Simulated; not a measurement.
# What LaAg (Pm-3m) distorts into, part 2 of 2

Aim: this structure of LaAg (Pm-3m) is to be tested for unstable modes, and one is followed downhill.

DFT PBEsol, scalar-relativistic, plane waves, PAW; PAW set soft_1.

So far, highest frequency on the path or at a solved wavevector (cm⁻¹): step 2 (phonons on a q mesh) 107. Also lowest frequency on the path (cm⁻¹): step 2 -23.2.

## Step 4: The mode frozen in, largest atomic shift 0.32 Å

The atoms are moved along the unstable eigenvector, the largest shift by 0.32 Å, with the cell fixed.

input.yaml

```yaml
crystal:
  lattice:
    - [-3.7526062995, 0.0, 0.0]
    - [0.0, -3.7526062995, -3.7526062995]
    - [0.0, -3.7526062995, 3.7526062995]
  atoms:
    - { symbol: La, position: [0.5, -0.0244503257, 0.4755496743] }
    - { symbol: La, position: [0.5, 0.5244503257, 0.0244503257] }
    - { symbol: Ag, position: [0.0, 0.4573629666, 0.5426370334] }
    - { symbol: Ag, position: [0.0, 0.0426370334, -0.0426370334] }
kpoints:
  mp_grid: { grid: [12, 8, 8] }
hamiltonian:
  xc: pbesol
  pseudopotentials: { kind: paw, paw: { folder: soft_1 }, xc_functional: pbe }
scf:
  occupations: { method: methfessel_paxton, width: 0.2 }
output:
  forces: true
  stress: true
  eigenvalues: true
```

The run is started by

```
$ dft run input.yaml --threads 4 --pin off --max-ram 10240MiB --backend cpu --events-out ev --progress --plain --runs-dir out
```

Numbers of over 12 decimals in the logs are rounded to 6 here.

Log:

```text
[...]
Crystal: 4 atoms, lattice volume = 105.689 Å³
Basis set: ecut = 420 eV, 2045 PW (Γ), exchange–correlation on 54×72×72 points (8 copies of the dense FFT grid, shifted against one another)
Bands: 36, of which v1, the nominal top of the filled ones, is band 30 counted from 1 (29 counted from 0)
Symmetry: 8 space group operations
[...]
k-points: 147 of 768
[...]
k-point 0: bands = [... 26 lower, 9.1028, 10.7670, 13.2043, 13.3822, 14.1568, 14.2722, 14.4227, 14.8945, ... 8 higher]
  k-point 1: bands = [... 26 lower, 9.0699, 10.7912, 13.1887, 13.3902, 13.8304, 14.3701, 14.5833, 14.8954, ... 8 higher]
  k-point 2: bands = [... 26 lower, 8.9977, 10.8003, 12.9739, 13.4672, 13.7055, 14.4050, 14.5606, 14.7532, ... 8 higher]
  k-point 146: bands = [... 26 lower, 10.5677, 10.7505, 13.3927, 14.1446, 14.1792, 14.1828, 14.3037, 14.8408, ... 8 higher]
[key lines of the parts left out:]
SCF converged after 10 iterations
Free energy (F): -27368.465797 eV
Fermi energy:    13.321894 eV
P = ⅓ Tr σ = -0.9344 GPa (-9.344 kbar)
```

Run time: 11 s. Hardware: 4 threads of Arm Neoverse V2, shared host; peak memory 0.78 GiB.

This step gave:

```
pressure                         : -0.9344 GPa
energy from the undistorted cell : -4.893 meV/atom
```

The energy, extrapolated to zero smearing, is -4.89 meV/atom against the undistorted cell.

The run ends at a pressure of -0.93 GPa, with forces up to 0.055 eV/Å.

## Step 5: Energy along the mode, all amplitudes (two of the runs are shown above)

An imaginary frequency means negative curvature, so the energy should fall and then rise again as anharmonic terms take over.

This step gave:

```yaml
depth_at_the_lowest_point_sampled: 4.893 meV/atom
largest_atomic_shift_at_that_point: 0.32 Å
```

Energy from the parent against largest atomic shift:

| largest atomic shift (Å) | energy from the parent (meV/atom) |
| --- | --- |
| 0.000 | 0 |
| 0.040 | -0.124 |
| 0.080 | -0.498 |
| 0.140 | -1.52 |
| 0.220 | -3.51 |
| 0.320 | -4.89 |
| 0.450 | 8.09 |

Displacement at unit largest shift by atom:

| atom | x (Å) | y (Å) | z (Å) | size |
| --- | --- | --- | --- | --- |
| La1 | 0.00 | 0.57 | 0.00 | 0.57 |
| La2 | 0.00 | -0.57 | 0.00 | 0.57 |
| Ag3 | 0.00 | 0.00 | 1.00 | 1.00 |
| Ag4 | 0.00 | 0.00 | -1.00 | 1.00 |

The lowest of the steps tried is at 0.32 Å, 4.89 meV/atom below the parent; the bottom of the well need not coincide with a step.

## Step 6: Relaxation from the frozen mode

Starting from the lowest point found, all atoms and the cell are let go, so that strain and other modes of the same symmetry can join in.

Changes to input.yaml since step 4:

```diff
@@ -21 +21,6 @@
   eigenvalues: true
+relax:
+  adjacent_minimum: "off"
+  f_tol: 0.002
+  max_steps: 120
+  cell: { stress_tol: 0.03 }
```

Log:

```text
[...]
Crystal: 4 atoms, lattice volume = 105.689 Å³
Basis set: ecut = 420 eV, 2045 PW (Γ), exchange–correlation on 54×72×72 points (8 copies of the dense FFT grid, shifted against one another)
Bands: 36, of which v1, the nominal top of the filled ones, is band 30 counted from 1 (29 counted from 0)
Symmetry: 8 space group operations
[...]
k-points: 147 of 768
[...]
SCF iter   1: F=—  HF=-27379.468096 eV  |F-HF|=—  |Δ(HF+E_count)|=         —  Δρ=2.61e-1  dr2=1.27e2  ethr=3.10e-3  ⟨swp⟩=5.8  Hψ=20087  notcnv=0
[...]
SCF iter  10: F=-27368.465797 eV  HF=-27368.465797 eV  |F-HF|=7.91e-9  |Δ(HF+E_count)|=   6.50e-7  S|Δr|=    0.00e0  Δρ=3.41e-6  dr2=1.43e-8  ethr=1.67e-10  ⟨swp⟩=11.1  Hψ=37914  notcnv=0
SCF 1 converged in 10 iterations: F = -27368.465797 eV  dr2 = 1.43e-8
[...]
relax step   1: F+E_penalty+E_count = -27368.46579660 eV  Δ(F+E_penalty+E_count) = +0.000e0 eV  max|allowed force component| = 5.458e-2 eV/Å  Δτ_max = 0.0000 Å  P = -0.934 GPa  Ω = 105.689 Å³  (10 SCF iters, dr2 threshold 1.00e-7 eV, accepted)
Crystal: 4 atoms, lattice volume = 103.082 Å³
Bands: 42, of which v1, the nominal top of the filled ones, is band 30 counted from 1 (29 counted from 0)
[...]
SCF iter   6: F=-27368.472940 eV  HF=-27368.472940 eV  |F-HF|=1.36e-7  |Δ(HF+E_count)|=   2.55e-7  S|Δr|=    0.00e0  Δρ=1.14e-5  dr2=2.36e-7  ethr=6.67e-10  ⟨swp⟩=9.7  Hψ=33832  notcnv=0
the search or the solves at the SCF's close seem to have found levels that the self-consistency loop had missed (the run counts 1). By its estimate they hold under 1e-12 electrons; where the run keeps them, the occupations were computed again with them
SCF 2 converged in 6 iterations: F = -27368.472940 eV  dr2 = 2.36e-7
relax step   2: F+E_penalty+E_count = -27368.47293967 eV  Δ(F+E_penalty+E_count) = -7.143e-3 eV  max|allowed force component| = 8.054e-2 eV/Å  Δτ_max = 0.0146 Å  P = +0.439 GPa  Ω = 103.082 Å³  energy of the carried Pulay correction = +4.358e-4 eV  (6 SCF iters, dr2 threshold 4.00e-7 eV, accepted)
Crystal: 4 atoms, lattice volume = 103.373 Å³
[...]
SCF iter   6: F=-27368.475770 eV  HF=-27368.475770 eV  |F-HF|=4.31e-8  |Δ(HF+E_count)|=   2.15e-7  S|Δr|=    0.00e0  Δρ=1.35e-5  dr2=1.96e-7  ethr=6.67e-10  ⟨swp⟩=9.5  Hψ=33166  notcnv=0
[...]
SCF 3 converged in 6 iterations: F = -27368.475770 eV  dr2 = 1.96e-7
relax step   3: F+E_penalty+E_count = -27368.47576973 eV  Δ(F+E_penalty+E_count) = -2.830e-3 eV  max|allowed force component| = 7.161e-3 eV/Å  Δτ_max = 0.0233 Å  P = +0.023 GPa  Ω = 103.373 Å³  energy of the carried Pulay correction = +3.865e-4 eV  (6 SCF iters, dr2 threshold 4.00e-7 eV, accepted)
[...]
relax step   4: F+E_penalty+E_count = -27368.47592465 eV  Δ(F+E_penalty+E_count) = -1.549e-4 eV  max|allowed force component| = 8.124e-3 eV/Å  Δτ_max = 0.0048 Å  P = -0.005 GPa  Ω = 103.332 Å³  energy of the carried Pulay correction = +3.935e-4 eV  (6 SCF iters, dr2 threshold 2.03e-8 eV, accepted)
[...]
relax step   5: F+E_penalty+E_count = -27368.47597660 eV  Δ(F+E_penalty+E_count) = -5.195e-5 eV  max|allowed force component| = 5.067e-3 eV/Å  Δτ_max = 0.0016 Å  P = -0.008 GPa  Ω = 103.359 Å³  energy of the carried Pulay correction = +3.890e-4 eV  (6 SCF iters, dr2 threshold 6.02e-9 eV, accepted)
[...]
relax step   6: F+E_penalty+E_count = -27368.47599180 eV  Δ(F+E_penalty+E_count) = -1.519e-5 eV  max|allowed force component| = 7.662e-5 eV/Å  Δτ_max = 0.0022 Å  P = -0.001 GPa  Ω = 103.377 Å³  energy of the carried Pulay correction = +3.859e-4 eV  (7 SCF iters, dr2 threshold 1.60e-9 eV, accepted)
[...]
SCF iter   5: F=-27368.475600 eV  HF=-27368.475600 eV  |F-HF|=0.00e0  |Δ(HF+E_count)|=  2.55e-11  S|Δr|=    0.00e0  Δρ=6.52e-8  dr2=3.44e-12  ethr=1.00e-12  ⟨swp⟩=6.4  Hψ=29396  notcnv=0
SCF 7 converged in 5 iterations: F = -27368.475600 eV  dr2 = 3.44e-12
relax step   7: F+E_penalty+E_count = -27368.47559959 eV  Δ(F+E_penalty+E_count) = +3.922e-4 eV  max|allowed force component| = 7.399e-5 eV/Å  Δτ_max = 0.0000 Å  P = -0.001 GPa  Ω = 103.377 Å³  stress off target by 3.41e-3 GPa  SCF on the basis re-selected at this cell (its energy is not comparable with the rows above)  (5 SCF iters)
basis re-selected at this cell: Δ(F+E_penalty+E_count) = +3.922e-4 eV, ΔP = +0.000 GPa vs the last step (what re-selecting the basis moved, of the pressure what is left beyond the Pulay correction that the steps carried, after the strain that the cell walked since its last selection, with what the two solves' SCF thresholds leave and, on support functions, any second-order correction that the steps lacked; it is no m [...]
SCF converged after 5 iterations
[...]
Free energy (F): -27368.475600 eV
[...]
Internal energy: -27368.483527 eV  (E = F + TS)
E sigma→0 (E₀):  -27368.477582 eV
Entropy (-TS):   0.007928 eV (1.982 meV/atom)
Fermi energy:    13.671107 eV
[...]
--- Forces (eV/Å), atoms counted from 1 ---
  atom   1  La    -0.00000000     0.00004358     0.00000000
  atom   2  La     0.00000000    -0.00004358    -0.00000000
  atom   3  Ag     0.00000000    -0.00000000     0.00007399
  atom   4  Ag    -0.00000000     0.00000000    -0.00007399
  max |Σ_I F_I| component: 0.00e0 eV/Å
--- Stress (GPa, compression-positive) ---
       -0.003414      -0.000000      -0.000000
       -0.000000      -0.002938      -0.000000
       -0.000000      -0.000000       0.002567
  P = ⅓ Tr σ = -0.0013 GPa (-0.013 kbar)
--- Band table (eV; the first three rows and the last of 147) ---
  k-point 0: bands = [... 26 lower, 9.4254, 11.1131, 13.4903, 13.7262, 14.6101, 14.6542, 14.8732, 15.2498, ... 8 higher]
  k-point 1: bands = [... 26 lower, 9.3901, 11.1371, 13.4767, 13.7506, 14.2469, 14.7865, 15.0194, 15.2524, ... 8 higher]
  k-point 2: bands = [... 26 lower, 9.3147, 11.1449, 13.3069, 13.8449, 14.0862, 14.8013, 14.9736, 15.1839, ... 8 higher]
  k-point 146: bands = [... 26 lower, 10.8950, 11.0010, 13.6088, 14.5075, 14.5506, 14.6151, 14.6798, 15.2522, ... 8 higher]
--- Relaxed structure (6 steps of the walk, 6 accepted, 1 SCFs on fresh bases) ---
  F+E_penalty+E_count = -27368.47559959 eV   max|allowed force component| = 7.399e-5 eV/Å   (the final SCF, on the basis selected at the relaxed cell)
  cell:  # Å, volume = 103.3772 Å³
    - [-3.749368, 0.0, 0.0]
    - [0.0, -3.688915, -3.737128]
    - [0.0, -3.688915, 3.737128]
  atoms:
    - { symbol: La, position: [0.5, -0.028784, 0.471216] }
    - { symbol: La, position: [0.5, 0.528784, 0.028784] }
    - { symbol: Ag, position: [0.0, 0.458099, 0.541901] }
    - { symbol: Ag, position: [0.0, 0.041901, -0.041901] }
```

Run time: 59 s. Hardware: 4 threads; peak memory 0.81 GiB.

Relaxation path:

| step | energy less that of the first step (eV) | largest force component (eV/Å) | pressure (GPa) | volume (Å³) |
| --- | --- | --- | --- | --- |
| 1 | 0.0000 | 0.0546 | -0.93 | 105.69 |
| 2 | -0.0071 | 0.0805 | 0.44 | 103.08 |
| 3 | -0.0100 | 0.0072 | 0.02 | 103.37 |
| 4 | -0.0101 | 0.0081 | -0.01 | 103.33 |
| 5 | -0.0102 | 0.0051 | -0.01 | 103.36 |
| 6 | -0.0102 | 0.0001 | 0.00 | 103.38 |
| 7* | -0.0098 | 0.0001 | 0.00 | 103.38 |

Relaxation steps marked * repeat the geometry before them on a plane-wave basis chosen anew for their cell, so energy and pressure can jump there.

Forces are held to the 8 operations that the run works with; a distortion that breaks them can't arise in this run.

| conventional cell, symmetrised | before | after | change |
| --- | --- | --- | --- |
| a (Å) | 7.505 | 7.378 | -1.7 % |
| b (Å) | 7.505 | 7.474 | -0.4 % |
| c (Å) | 3.753 | 3.749 | -0.1 % |
| volume (Å³/atom) | 26.42 | 25.84 | -2.2 % |

The atoms that moved most (Å, as changes of fractional coordinates times the final cell):

| atom | dx | dy | dz | length |
| --- | --- | --- | --- | --- |
| La1 | 0.000 | 0.032 | 0.000 | 0.032 |
| La2 | 0.000 | -0.032 | 0.000 | 0.032 |
| Ag4 | 0.000 | 0.000 | 0.006 | 0.006 |
| Ag3 | 0.000 | 0.000 | -0.006 | 0.006 |

The relaxed structure:

```xyz
4
Lattice="-3.7494 0.0000 0.0000 0.0000 -3.6889 -3.7371 0.0000 -3.6889 3.7371" Properties=species:S:1:pos:R:3 pbc="T T T"
La   -1.8747   -1.6321    1.8686
La   -1.8747   -2.0568   -1.8686
Ag    0.0000   -3.6889    0.3132
Ag    0.0000    0.0000   -0.3132
```

This step gave:

| Item | Value |
| --- | --- |
| pressure | -0.001261 GPa |
| volume per atom | 25.84 Å³ |

The distorted start has space group Cmmm; the relaxation ends in Cmmm.

## Step 7: The new phase in its own primitive cell

The relaxed structure is symmetrised, reduced to its primitive cell and relaxed tightly, as its phonons need.

input.yaml, the sections that differ from step 6:

```yaml
crystal:
  lattice:
    - [3.6889148829, -3.7371284585, 0.0]
    - [3.6889148829, 3.7371284585, 0.0]
    - [0.0, 0.0, 3.7493675354]
  atoms:
    - { symbol: La, position: [0.2212158692, 0.2212158692, 0.5] }
    - { symbol: La, position: [0.7787841308, 0.7787841308, 0.5] }
    - { symbol: Ag, position: [0.2919011359, 0.7080988641, 0.0] }
    - { symbol: Ag, position: [0.7080988641, 0.2919011359, 0.0] }
kpoints:
  mp_grid: { grid: [8, 8, 12] }
relax:
  adjacent_minimum: "off"
  f_tol: 0.001
  max_steps: 60
  cell: { stress_tol: 0.01 }
# hamiltonian, scf, output: as in step 6
```

Log:

```text
[...]
Crystal: 4 atoms, lattice volume = 103.377 Å³
Basis set: ecut = 420 eV, 2045 PW (Γ), exchange–correlation on 72×72×54 points (8 copies of the dense FFT grid, shifted against one another)
Bands: 36, of which v1, the nominal top of the filled ones, is band 30 counted from 1 (29 counted from 0)
Symmetry: 8 space group operations
[...]
k-points: 147 of 768
[...]
cell:  # Å, volume = 103.3772 Å³
    - [3.6889148829, -3.7371284585, 0.0]
    - [3.6889148829, 3.7371284585, 0.0]
    - [0.0, 0.0, 3.7493675354]
  atoms:
    - { symbol: La, position: [0.2212158692, 0.2212158692, 0.5] }
    - { symbol: La, position: [0.7787841308, 0.7787841308, 0.5] }
    - { symbol: Ag, position: [0.2919011359, 0.7080988641, 0.0] }
    - { symbol: Ag, position: [0.7080988641, 0.2919011359, 0.0] }
[key lines of the parts left out:]
SCF converged after 6 iterations
Free energy (F): -27368.475600 eV
Fermi energy:    13.671107 eV
P = ⅓ Tr σ = -0.0013 GPa (-0.013 kbar)
```

Run time: 19 s. Hardware: 4 threads; peak memory 0.72 GiB.

Little changed from the start: no atom moved by 0.005 Å and no cell edge by 0.1 %.

This step gave:

| Property | Result |
| --- | --- |
| pressure | -0.001260 GPa |

The largest force component left is 0.074 meV/Å and the pressure is -0.001 GPa, within the tolerances set. The cell now holds 25.84 Å³/atom.

## Step 8: Modes of the new phase, k-mesh 8×8×12

A relaxed structure may still be a saddle point, so its zone-centre modes are computed. No field response is asked, since the mesh shows no gap.

Changes to input.yaml since step 7:

```diff
@@ -18,9 +18,4 @@
 output:
-  forces: true
-  stress: true
   eigenvalues: true
-relax:
-  adjacent_minimum: "off"
-  f_tol: 0.001
-  max_steps: 60
-  cell: { stress_tol: 0.01 }
+phonons:
+  method: dfpt
```

Log:

```text
zone centre: on kpoints.mp_grid the ground state, and the responses unless they are solved on pairs of k-points, stand on 238 of the mesh's 768 k-points, reduced under 2 symmetry operations, with k and −k counted as one. Each operation leaves every solved displacement unchanged or reverses it
[...]
Crystal: 4 atoms, lattice volume = 103.377 Å³
Basis set: ecut = 420 eV, 2045 PW (Γ), exchange–correlation on 72×72×54 points (8 copies of the dense FFT grid, shifted against one another)
Bands: 36, of which v1, the nominal top of the filled ones, is band 30 counted from 1 (29 counted from 0)
Symmetry: 8 space group operations
k-points: 238 of 768 (irreducible under 2 space group operations, time reversal used)
[...]
SCF iter   1: F=—  HF=-27379.956887 eV  |F-HF|=—  |Δ(HF+E_count)|=         —  Δρ=2.70e-1  dr2=1.34e2  ethr=3.10e-3  ⟨swp⟩=5.8  Hψ=104580  notcnv=0
[...]
SCF iter  14: F=-27368.475600 eV  HF=-27368.475600 eV  |F-HF|=7.28e-12  |Δ(HF+E_count)|=  1.46e-11  S|Δr|=    0.00e0  Δρ=2.48e-8  dr2=9.72e-13  ethr=1.00e-12  ⟨swp⟩=12.6  Hψ=59150  notcnv=0
SCF 1 converged in 14 iterations: F = -27368.475600 eV  dr2 = 9.72e-13
[...]
DFPT response loops at Γ: preconditioner auto → Kerker (q_TF=auto, 2.492 Å⁻¹) (partly filled bands, converged f_vac=0.000); β = 1.00, the filter's whole step (`scf.mixing.beta` (0.50) is not read by the response loops under this deck's `scf.mixing.preconditioner`; to damp them name `kerker` or `kerker_dos`, under which they read `scf.mixing.beta`, and type it under 1.00, their step now; both keys bind the ground state too); Broyden in place of MSR1
SCF converged after 14 iterations
[...]
Free energy (F): -27368.475600 eV
[...]
Internal energy: -27368.483527 eV  (E = F + TS)
E sigma→0 (E₀):  -27368.477582 eV
Entropy (-TS):   0.007928 eV (1.982 meV/atom)
Fermi energy:    13.671108 eV
[...]
--- Band table (eV; the first three rows and the last of 238) ---
  k-point 0: bands = [... 26 lower, 9.4254, 11.1131, 13.4903, 13.7262, 14.6101, 14.6542, 14.8732, 15.2498, ... 20 higher]
  k-point 1: bands = [... 26 lower, 9.4238, 11.1355, 13.4383, 13.7885, 14.4182, 14.6534, 14.7414, 15.2541, ... 20 higher]
  k-point 2: bands = [... 26 lower, 9.4184, 11.2076, 13.2153, 13.8349, 13.9248, 14.2353, 15.0454, 15.1603, ... 20 higher]
  k-point 237: bands = [... 26 lower, 10.8950, 11.0010, 13.6088, 14.5075, 14.5506, 14.6151, 14.6798, 15.2522, ... 20 higher]
--- Phonons (Γ-DFPT): 6 representative perturbations + reference, on 238 of 768 k-points (Σ response iterations 19) ---
  k mesh reduced under 2 symmetry operations, with k and −k counted as one. Each operation leaves every solved displacement unchanged or reverses it
  ASR residual: 1.580e-4 → 0.000e0 eV/Å²; symmetrization residual: 6.957e-6 eV/Å²
  ASR residual per site (eV/Å²): 1.02e-4 1.02e-4 1.58e-4 1.58e-4
  Γ frequencies (cm⁻¹): 0.00 0.00 0.00 32.21 55.96 60.15 79.76 101.08 105.06 105.34 106.45 107.23
  non-analytic LO–TO correction: not included (Born effective charges unavailable; polar crystals: no LO–TO splitting at Γ)
```

Elapsed: 2.8 min, on 4 threads; peak memory 3.3 GiB.

This step gave:

```yaml
sum_rule_residual_before_enforcement: 1.58e-4 eV/Å²
point_group: mmm
highest_optical_mode_at_the_zone_centre_no_lo_to_term: 107.2 cm⁻¹
lowest_optical_zone_centre_mode: 32.21 cm⁻¹
```

Patterns of degenerate modes are one choice out of their space. Modes at Γ, with each element's share of the kinetic energy:

| mode | frequency (cm⁻¹) | symmetry | La % | Ag % |
| --- | --- | --- | --- | --- |
| 1 | 0.0 | acoustic | 56 | 44 |
| 2 | 0.0 | acoustic | 56 | 44 |
| 3 | 0.0 | acoustic | 56 | 44 |
| 4 | 32.2 | B1g | 31 | 69 |
| 5 | 56.0 | B2g | 100 | 0 |
| 6 | 60.1 | Ag | 42 | 58 |
| 7 | 79.8 | B3g | 0 | 100 |
| 8 | 101.1 | B2u | 44 | 56 |
| 9 | 105.1 | B1g | 69 | 31 |
| 10 | 105.3 | B1u | 44 | 56 |
| 11 | 106.5 | Ag | 58 | 42 |
| 12 | 107.2 | B3u | 44 | 56 |

Displacements in mode 4 (32.2 cm⁻¹), the largest set to 1:
```
La1  0.00  0.59  0.00
La2  0.00 -0.59  0.00
Ag3  1.00  0.00  0.00
Ag4 -1.00  0.00  0.00
```

Displacements in mode 7 (79.8 cm⁻¹), the largest set to 1:
```
La1  0.00  0.00  0.00
La2  0.00  0.00  0.00
Ag3  0.00  0.00  1.00
Ag4  0.00  0.00 -1.00
```

Before it was imposed, the acoustic sum rule was missed by 1.6e-4 eV/Å². Small misses are needed for a sound result but don't prove that mesh and cutoff are converged. The lowest optical mode is real, 32.2 cm⁻¹.

## Step 9: Outcome

| Property | Result |
| --- | --- |
| unstable mode of the parent | q = (0, -0.5, -0.5), 23i cm⁻¹ |
| depth at the lowest point sampled | 4.89 meV/atom |
| largest atomic shift at that point | 0.32 Å |
| space group reached (within 0.01 Å) | Cmmm |
| energy gained over the parent (first relaxation, on the mesh of the frozen mode) | 7.48 meV/atom |
| volume per atom, phase reached | 25.8 Å³ |
| lowest optical zone-centre mode, phase reached | 32.2 cm⁻¹ |
| highest optical mode at the zone centre (no LO-TO term), phase reached | 107 cm⁻¹ |

Along this mode the structure falls into Cmmm, 7.48 meV/atom below the parent. At the parent's cell the well is 4.893 meV/atom deep on the steps tried, with its lowest point at a shift of 0.32 Å. Relaxing atoms and cell changes the gain by +2.59 meV/atom against the lowest step (energies at zero smearing). The new phase has no imaginary mode at the zone centre of its cell; other wavevectors were not checked. Of the 3 patterns followed to their end from this parent, this one ends 7.76 meV/atom above the lowest, Pmma. Each path keeps the symmetry of its pattern, so a lower phase may lie along a pattern not tried. With no gap, or one that is small against the smearing, the frequencies hang on the k mesh and the smearing, most of all near Kohn anomalies. Spin-orbit coupling is left out, which can matter for the heavy elements here. The PAW files were made for PBE and serve the other functionals too. A phonon run warned that its eigensolver left some bands unconverged in a pass.

[Logs are printed without paths, hosts, clocks, repeated set-up lines and the standing remarks that a program may print on its own settings, such as how far it seeks lower states.]

[Hosts, paths, dates, database ids (printed as entryN), source tags and the programs' standing remarks are cut or masked in the printed files.]
